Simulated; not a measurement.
## H_i (antibonding, by Br) in BiBrO (P4/nmm), charge +1

Aim: the structure, spin and electronic states of H_i (antibonding, by Br) in BiBrO (P4/nmm) with charge +1. The model is a cell of 48 host atoms with 1 H put in.

Main program and level: unnamed code; plane-wave PAW DFT, PBEsol; relaxation and single points of a defect supercell at fixed charge in a uniform background.

**1. The structure**

The cell holds 49 atoms: 16 Bi, 16 Br, 16 O and 1 H. Its edges and angles: a = 11.045 Å, b = 11.045 Å, c = 8.339 Å, α = 90.0°, β = 90.0°, γ = 90.0°. It derives from BiBrO (space group P4/nmm). Nearest the centre at fractional (0.501, 0.375, 0.428): H49 at 0.00 Å, Br8 at 1.59 Å, Br29 at 2.40 Å, Bi27 at 2.69 Å, Br43 at 3.18 Å, Br31 at 3.18 Å, Br18 at 3.66 Å, Br6 at 3.66 Å. The cell carries charge +1.

Structure file:

```xyz
49
Lattice="7.8102 7.8102 0.0000 -7.8102 7.8102 0.0000 0.0000 0.0000 8.3390" Properties=species:S:1:pos:R:3 pbc="T T T"
Bi    0.0000    1.9525    7.0848
Bi    0.0000    5.8576    7.0848
Bi   -1.9525    3.9051    1.2542
Bi    1.9525    3.9051    1.2542
Br   -1.9525    3.9051    5.5381
Br    1.9525    3.9051    5.5381
Br    0.0000    1.9525    2.8009
Br    0.0000    5.8576    2.8009
O     0.0000    0.0000    0.0000
O     0.0000    3.9051    0.0000
O    -1.9525    1.9525    0.0000
O     1.9525    1.9525    0.0000
Bi   -3.9051    5.8576    7.0848
Bi   -3.9051    9.7627    7.0848
Bi   -5.8576    7.8102    1.2542
Bi   -1.9525    7.8102    1.2542
Br   -5.8576    7.8102    5.5381
Br   -1.9525    7.8102    5.5381
Br   -3.9051    5.8576    2.8009
Br   -3.9051    9.7627    2.8009
O    -3.9051    3.9051    0.0000
O    -3.9051    7.8102    0.0000
O    -5.8576    5.8576    0.0000
O    -1.9525    5.8576    0.0000
Bi    3.9051    5.8576    7.0848
Bi    3.9051    9.7627    7.0848
Bi    1.9525    7.8102    1.2542
Bi    5.8576    7.8102    1.2542
Br    1.9525    7.8102    5.5381
Br    5.8576    7.8102    5.5381
Br    3.9051    5.8576    2.8009
Br    3.9051    9.7627    2.8009
O     3.9051    3.9051    0.0000
O     3.9051    7.8102    0.0000
O     1.9525    5.8576    0.0000
O     5.8576    5.8576    0.0000
Bi    0.0000    9.7627    7.0848
Bi    0.0000   13.6678    7.0848
Bi   -1.9525   11.7152    1.2542
Bi    1.9525   11.7152    1.2542
Br   -1.9525   11.7152    5.5381
Br    1.9525   11.7152    5.5381
Br    0.0000    9.7627    2.8009
Br    0.0000   13.6678    2.8009
O     0.0000    7.8102    0.0000
O     0.0000   11.7152    0.0000
O    -1.9525    9.7627    0.0000
O     1.9525    9.7627    0.0000
H     0.9803    6.8379    3.5706
```

Screening for the image-charge correction: ε∞ = (7.26, 7.26, 5.05), ε0 = (52.25, 52.25, 8.43), from a response run on this crystal (DFPT, PBEsol) at that run's own cell.

The cell's shortest repeat is 8.3 Å.

**2. Geometry, PBEsol**

Each atom starts 0.05 Å or so off its site in a random direction: a symmetric start keeps its symmetry, and would miss off-centre moves and Jahn–Teller distortions. Forces are taken at the zone centre alone. The cell holds 1 electron fewer than the neutral one, with a uniform background that keeps it neutral on the whole.

File qp1.relax_smeared/input.yaml:

```yaml
crystal:
  lattice:
    - [3.90507521, 3.90507521, 0.0]
    - [-3.90507521, 3.90507521, 0.0]
    - [0.0, 0.0, 8.33899773]
  atoms:
    - { symbol: Bi, position: [0.25, 0.25, 0.84960258] }
    - { symbol: Bi, position: [0.75, 0.75, 0.84960258] }
    - { symbol: Bi, position: [0.25, 0.75, 0.15039742] }
    - { symbol: Bi, position: [0.75, 0.25, 0.15039742] }
    - { symbol: Br, position: [0.25, 0.75, 0.66412126] }
    - { symbol: Br, position: [0.75, 0.25, 0.66412126] }
    - { symbol: Br, position: [0.25, 0.25, 0.33587874] }
    - { symbol: Br, position: [0.75, 0.75, 0.33587874] }
    - { symbol: O, position: [0.0, 0.0, 0.0] }
    - { symbol: O, position: [0.5, 0.5, 0.0] }
    - { symbol: O, position: [0.0, 0.5, 0.0] }
    - { symbol: O, position: [0.5, 0.0, 0.0] }
  supercell: [2, 2, 1]
  defects:
    - { interstitial: { symbol: H, position: [0.500517, 0.375, 0.428176] } }
total_charge: 1
basis:
  ecutwfc: 420
  xc_grid: 2
hamiltonian:
  xc: pbesol
kpoints:
  mp_grid: { grid: [1, 1, 1] }
scf:
  occupations: { method: fermi_dirac, width: 0.01 }
  max_iter: 80
output:
  forces: true
  charged_corrections: { epsilon: [7.26, 7.26, 5.05], static_epsilon: [52.25, 52.25, 8.43] }
relax:
  f_tol: 0.01
  max_steps: 80
  random_displacement: { amplitude: 0.05, seed: 7 }
checkpoint:
  write: "../qp1.relax_smeared.run"
  compress: false
  write_wavefunctions: true
  write_every: 100000
```

Command:

```bash
> dft run input.yaml --threads 4 --pin off --max-ram 7536MiB --backend cpu --events-out ev --progress --plain --runs-dir out
```

Numbers of over 12 decimals in the logs are rounded to 6 here.

What it wrote:

```text
[... repeated set-up lines and file paths are left out, and long positions are rounded to six places ...]
Engine: dft, x86_64-unknown-linux-gnu
Pseudopotentials: kind: paw
Pseudopotential: Bi, paw, valence charge 15, recommended cutoff 420 eV (normal), Bi.paw
Pseudopotential: Br, paw, valence charge 7, recommended cutoff 420 eV (normal), Br.paw
Pseudopotential: O, paw, valence charge 6, recommended cutoff 420 eV (normal), O.paw
Pseudopotential: H, paw, valence charge 1, recommended cutoff 420 eV (normal), H.paw
Functional definition: PBEsol
  exchange = pbesol_x
  correlation = pbesol_c
Crystal: 49 atoms, lattice volume = 1017.332 Å³
Basis set: ecut = 420 eV, 19855 PW (Γ), exchange–correlation on 150×150×120 points (8 copies of the dense FFT grid, shifted against one another)
Bands: 273, of which v1, the nominal top of the filled ones, is band 224 counted from 1 (223 counted from 0)
Symmetry: 1 space group operations
k-points: 1
Non-local potential: Bi, projectors of the file, l = 0: 2, l = 1: 2, l = 2: 2, l = 3: 2
Non-local potential: Br, projectors of the file, l = 0: 2, l = 1: 2, l = 2: 2
Non-local potential: O, projectors of the file, l = 0: 2, l = 1: 2, l = 2: 1
Non-local potential: H, projectors of the file, l = 0: 2, l = 1: 1
PAW form: soft (Blöchl's): semilocal exchange-correlation on the pseudo side does not see the compensation charge
PAW frozen core: Bi, regenerated for the run's functional, and the local potential with it (the file was generated under x = pbe(κ = 0.804, μ = 0.219515), c = pbe(β = 0.066725))
PAW frozen core: Br, regenerated for the run's functional, and the local potential with it (the file was generated under x = pbe(κ = 0.804, μ = 0.219515), c = pbe(β = 0.066725))
PAW frozen core: O, regenerated for the run's functional, and the local potential with it (the file was generated under x = pbe(κ = 0.804, μ = 0.219515), c = pbe(β = 0.066725))
PAW one-centre angular grid: Bi, 590 points (default); XC on 64 Gauss nodes
PAW one-centre angular grid: Br, 110 points (default); XC on 64 Gauss nodes
PAW one-centre angular grid: O, 110 points (default); XC on 64 Gauss nodes
PAW one-centre angular grid: H, 110 points (default); XC on 64 Gauss nodes
Initial density: superposition of atomic densities (neutral atoms scaled as one to the charged cell's electrons: chi_scale 0, normalization atom), corrected by the library's trained network
Initial wavefunctions: pseudopotential atomic-orbital guess
Functional: x = pbesol(κ = 0.804, μ = 0.123457), c = pbesol(β = 0.046)
SCF iter   1: F=—  HF=-248666.018423 eV  |F-HF|=—  |Δ(HF+E_count)|=         —  Δρ=5.94e-3  dr2=1.44e0  ethr=1.77e-3  ⟨swp⟩=8.0  Hψ=1323  notcnv=0
preconditioner: auto → Resta (q_TF=auto, 2.380 Å⁻¹)  ε∞=3.2  [insulator: Δε(μ)=2.193 eV  Ē_g=16.458 eV  σ=0.010 eV  W_gap=1.00  n_scr=230 (ndim 8)  ℏωp=24.6 eV  f_vac=0.023  D(μ)=0.00/eV (n_scr^D=0)  ε∞_Penn≈3.2]
SCF iter   2: F=—  HF=-248665.687201 eV  |F-HF|=—  |Δ(HF+E_count)|=   3.31e-1  Δρ=2.39e-3  dr2=7.44e-2  ethr=3.20e-4  ⟨swp⟩=3.0  Hψ=415  notcnv=0  defer=40
SCF iter   3: F=—  HF=-248665.669086 eV  |F-HF|=—  |Δ(HF+E_count)|=   1.81e-2  Δρ=1.15e-3  dr2=2.09e-2  ethr=1.66e-5  ⟨swp⟩=3.0  Hψ=490  notcnv=0  defer=40
SCF iter   4: F=—  HF=-248665.665780 eV  |F-HF|=—  |Δ(HF+E_count)|=   3.31e-3  Δρ=7.35e-4  dr2=5.06e-3  ethr=4.66e-6  ⟨swp⟩=2.0  Hψ=375  notcnv=0  defer=40
SCF iter   5: F=—  HF=-248665.664779 eV  |F-HF|=—  |Δ(HF+E_count)|=   1.00e-3  Δρ=1.74e-4  dr2=2.89e-4  ethr=1.13e-6  ⟨swp⟩=2.0  Hψ=331  notcnv=0  defer=40
SCF iter   6: F=—  HF=-248665.664127 eV  |F-HF|=—  |Δ(HF+E_count)|=   6.52e-4  Δρ=1.31e-4  dr2=1.77e-4  ethr=6.46e-8  ⟨swp⟩=2.0  Hψ=417  notcnv=0  defer=40
SCF iter   7: F=-248665.664103 eV  HF=-248665.664101 eV  |F-HF|=1.61e-6  |Δ(HF+E_count)|=   2.56e-5  Δρ=1.60e-5  dr2=2.21e-6  ethr=5.58e-10  ⟨swp⟩=6.0  Hψ=1136  notcnv=0
SCF 1 converged in 7 iterations: F = -248665.664103 eV  dr2 = 2.21e-6
  greatest PAW one-centre occupation: 0.991 electrons in one spin orbital (limit 2), on the Bi atom at site 38 (counted from 0), in its partial waves of l = 2
relax step   1: F+E_penalty+E_count = -248665.66410273 eV  Δ(F+E_penalty+E_count) = +0.000e0 eV  max|allowed force component| = 1.573e0 eV/Å  Δτ_max = 0.0000 Å  (7 SCF iters, dr2 threshold 2.50e-6 eV, accepted)
[... the SCF cycles and remarks between the steps are left out from here to the last step ...]
relax step   2: F+E_penalty+E_count = -248666.35688150 eV  Δ(F+E_penalty+E_count) = -6.928e-1 eV  max|allowed force component| = 4.995e-1 eV/Å  Δτ_max = 0.1946 Å  (6 SCF iters, dr2 threshold 1.00e-4 eV, accepted)
relax step   3: F+E_penalty+E_count = -248666.53684593 eV  Δ(F+E_penalty+E_count) = -1.800e-1 eV  max|allowed force component| = 4.142e-1 eV/Å  Δτ_max = 0.1935 Å  (7 SCF iters, dr2 threshold 1.56e-5 eV, accepted)
relax step   4: F+E_penalty+E_count = -248666.60876055 eV  Δ(F+E_penalty+E_count) = -7.191e-2 eV  max|allowed force component| = 5.603e-1 eV/Å  Δτ_max = 0.1502 Å  (6 SCF iters, dr2 threshold 1.73e-5 eV, accepted)
relax step   5: F+E_penalty+E_count = -248666.64539256 eV  Δ(F+E_penalty+E_count) = -3.663e-2 eV  max|allowed force component| = 2.228e-1 eV/Å  Δτ_max = 0.1059 Å  (6 SCF iters, dr2 threshold 1.00e-4 eV, accepted)
relax step   6: F+E_penalty+E_count = -248666.66489519 eV  Δ(F+E_penalty+E_count) = -1.950e-2 eV  max|allowed force component| = 9.255e-2 eV/Å  Δτ_max = 0.1872 Å  (6 SCF iters, dr2 threshold 7.85e-6 eV, accepted)
relax step   7: F+E_penalty+E_count = -248666.67169021 eV  Δ(F+E_penalty+E_count) = -6.795e-3 eV  max|allowed force component| = 3.960e-2 eV/Å  Δτ_max = 0.0485 Å  (6 SCF iters, dr2 threshold 1.35e-6 eV, accepted)
relax step   8: F+E_penalty+E_count = -248666.67274300 eV  Δ(F+E_penalty+E_count) = -1.053e-3 eV  max|allowed force component| = 1.472e-2 eV/Å  Δτ_max = 0.0106 Å  (6 SCF iters, dr2 threshold 2.71e-7 eV, accepted)
SCF iter   1: F=—  HF=-248666.673553 eV  |F-HF|=—  |Δ(HF+E_count)|=         —  Δρ=7.88e-5  dr2=5.25e-5  ethr=1.32e-7  ⟨swp⟩=5.0  Hψ=659  notcnv=0  defer=41
SCF iter   2: F=—  HF=-248666.672816 eV  |F-HF|=—  |Δ(HF+E_count)|=   7.38e-4  Δρ=3.75e-5  dr2=8.95e-6  ethr=1.17e-8  ⟨swp⟩=2.0  Hψ=489  notcnv=0  defer=41
SCF iter   3: F=—  HF=-248666.672815 eV  |F-HF|=—  |Δ(HF+E_count)|=   1.01e-6  Δρ=1.85e-5  dr2=3.38e-6  ethr=2.00e-9  ⟨swp⟩=2.0  Hψ=410  notcnv=0  defer=41
SCF iter   4: F=—  HF=-248666.672814 eV  |F-HF|=—  |Δ(HF+E_count)|=   3.77e-7  Δρ=7.58e-6  dr2=6.21e-7  ethr=7.54e-10  ⟨swp⟩=3.0  Hψ=379  notcnv=0  defer=41
SCF iter   5: F=-248666.672814 eV  HF=-248666.672814 eV  |F-HF|=9.40e-9  |Δ(HF+E_count)|=   5.51e-8  Δρ=1.74e-6  dr2=3.96e-8  ethr=2.23e-11  ⟨swp⟩=4.0  Hψ=983  notcnv=0
SCF 9 converged in 5 iterations: F = -248666.672814 eV  dr2 = 3.96e-8
relax step   9: F+E_penalty+E_count = -248666.67281415 eV  Δ(F+E_penalty+E_count) = -7.114e-5 eV  max|allowed force component| = 3.457e-3 eV/Å  Δτ_max = 0.0034 Å  (5 SCF iters, accepted)
NSCF: frozen V_eff on 1 k-points
the band table was solved once a step of the walk had ended and its energy, with any forces and stress, was formed, with the checks that follow a solve (1007 applications of the Hamiltonian). They found nothing against the state; [...]
SCF converged after 5 iterations
Free energy (F): -248666.672814 eV
Harris-Foulkes:  -248666.672814 eV  (|F-HF|=9.40e-9)
Internal energy: -248666.672814 eV  (E = F + TS)
E sigma→0 (E₀):  -248666.672814 eV
Fermi energy:    8.219884 eV
--- Per-component energies (eV) ---
  E_band       = -1986.924233
  E_kinetic    = 9750.002844
  E_local      = -45966.608878  (includes V_loc(G=0)·N_el)
  E_nonlocal   = 10963.424373
  E_hartree    = 17055.098058
  E_xc         = -7770.803940
  E_vxc        = -5482.012727  (∫ρ·V_xc dr)
  E_paw        = -205833.873786  (= ΣΔE_a)
  E_vpaw       = -5361.967859  (= ΣTr[D̂ρ^β])
  E_aug_tail   = 0.030882  (compensation charges beyond the density's cutoff)
  E_ewald      = -26867.419333
  E_core_change = 3.476967  (= ΣΔE_core)
  E_smearing   = -0.000000  (= −TS)
  E_closure    = -0.000000  (closes the sum)
  E_deformation_potential = 14.006364  (in the stress; not in F)
  Σ components = -248666.672814   (vs F -248666.672814, Δ=0.00e0)
--- Forces (eV/Å), atoms counted from 1 ---
  atom   1  Bi    -0.00009145    -0.00082392    -0.00105413
  atom   2  Bi     0.00000699     0.00109358    -0.00130923
  [... 3 atoms left out ...]
  atom   6  Br     0.00035573    -0.00037159     0.00039024
  [... 1 atom left out ...]
  atom   8  Br    -0.00345753    -0.00304177    -0.00254452
  [... 9 atoms left out ...]
  atom  18  Br    -0.00027260     0.00075373     0.00031024
  [... 8 atoms left out ...]
  atom  27  Bi    -0.00055164     0.00027416     0.00156387
  [... 1 atom left out ...]
  atom  29  Br     0.00280332     0.00326107     0.00334506
  [... 1 atom left out ...]
  atom  31  Br     0.00009185    -0.00009128     0.00042196
  [... 11 atoms left out ...]
  atom  43  Br    -0.00017438     0.00005097     0.00011860
  [... 1 atom left out ...]
  atom  45  O     -0.00018800     0.00120205     0.00084783
  [... 3 atoms left out ...]
  atom  49  H      0.00049409    -0.00030565    -0.00128925
  max |Σ_I F_I| component: 1.40e-5 eV/Å
--- Charged-cell corrections in eV (Makov–Payne, q = +1.000 e, ε = [52.250, 52.250, 8.430]) ---
  F (periodic)     = -248666.672814  (uncorrected; the corrections below are reported, never added to it)
  E_corr1          = +0.060003  (monopole, q²α_M/2ε̄L, of the cell on which ε is isotropic)
  F Makov-Payne    = -248666.612812  (F + E_corr1; no measured alignment; for a localised charge, not one spread in a band: unchecked)
  no potential alignment in this run, which stands beside a crystal: run the host's input off dft write-host-input, and read the two finished runs by dft place-levels (neither reads a slab, a wire or a sheet, whose cell leaves a vacuum)
--- Band table (eV) ---
  k-point 0: bands = ["-15.0413", "-15.0184", "-15.0121", "-15.0014", [... 265 left out ...] "13.3570", "13.5862", "13.7592", "13.9899"]
--- Relaxed structure (9 steps of the walk, 9 accepted, 0 SCFs on fresh bases) ---
  F+E_penalty+E_count = -248666.67281415 eV   max|allowed force component| = 3.457e-3 eV/Å
  atoms:
    - { symbol: Bi, position: [0.125930, 0.122938, 0.848372] }
    - { symbol: Bi, position: [0.370810, 0.374306, 0.855159] }
    [... 3 atoms left out ...]
    - { symbol: Br, position: [0.373117, 0.122420, 0.660465] }
    [... 1 atom left out ...]
    - { symbol: Br, position: [0.382336, 0.374303, 0.366804] }
    [... 9 atoms left out ...]
    - { symbol: Br, position: [0.373104, 0.626189, 0.660463] }
    [... 8 atoms left out ...]
    - { symbol: Bi, position: [0.628821, 0.374315, 0.141172] }
    [... 1 atom left out ...]
    - { symbol: Br, position: [0.617358, 0.374307, 0.629518] }
    [... 1 atom left out ...]
    - { symbol: Br, position: [0.626553, 0.122422, 0.335877] }
    [... 11 atoms left out ...]
    - { symbol: Br, position: [0.626561, 0.626200, 0.335889] }
    [... 1 atom left out ...]
    - { symbol: O, position: [0.499826, 0.498754, -0.001851] }
    [... 3 atoms left out ...]
    - { symbol: H, position: [0.499836, 0.374346, 0.498268] }
```

It took 38 s on 4 threads of Intel Xeon Platinum 8488C (Sapphire Rapids), shared host; peak memory 1.3 GiB; 2.2 min of CPU time.

The steps of the relaxation:

| step | energy less that of the first step (eV) | largest force component (eV/Å) |
| --- | --- | --- |
| 1 | 0.0000 | 1.5725 |
| 2 | -0.6928 | 0.4995 |
| 3 | -0.8727 | 0.4142 |
| 4 | -0.9447 | 0.5603 |
| 5 | -0.9813 | 0.2228 |
| 6 | -1.0008 | 0.0926 |
| 7 | -1.0076 | 0.0396 |
| 8 | -1.0086 | 0.0147 |
| 9 | -1.0087 | 0.0035 |

The atoms that moved most (Å, from the sites as typed, ahead of the random displacement, the mean shift of all atoms taken out):

| atom | dx | dy | dz | length |
| --- | --- | --- | --- | --- |
| H49 | -0.004 | -0.004 | 0.587 | 0.587 |
| Br29 | -0.058 | -0.058 | -0.286 | 0.297 |
| Br8 | 0.059 | 0.059 | 0.261 | 0.274 |
| Bi27 | 0.031 | 0.031 | -0.074 | 0.086 |
| Bi26 | 0.047 | 0.047 | -0.015 | 0.068 |
| Bi3 | -0.047 | -0.047 | -0.010 | 0.067 |
| Bi2 | -0.031 | -0.031 | 0.049 | 0.066 |
| O48 | 0.003 | -0.006 | -0.050 | 0.051 |

The largest force component ends at 0.0035 eV/Å, within the tolerance of 0.01 eV/Å. The energy fell by 1.01 eV, counted from the randomly displaced start.

Neighbours of H49 at the end:

| atom | distance (Å) |
| --- | --- |
| Br29 | 1.698 |
| Br8 | 1.699 |
| Bi2 | 3.300 |
| Bi27 | 3.301 |
| Br18 | 3.395 |
| Br43 | 3.396 |
| Br6 | 3.396 |
| Br31 | 3.396 |

Among the atoms that came to bonding distance: Br29–H49 1.70 Å (from 2.40).

(Continued in part 2 of 2.)

[Logs are printed without paths, hosts, clocks, repeated set-up lines and the standing remarks that a program may print on its own settings, such as how far it seeks lower states.]

[Hosts, paths, dates, database ids (printed as entryN), source tags and the programs' standing remarks are cut or masked in the printed files.]

[A defect's name tells the site on which it was built; relaxed atoms can leave that site.]

[For some hosts the program warned that the k-mesh of the response run may be too coarse for force constants and the static dielectric constant; such warnings are not shown here.]
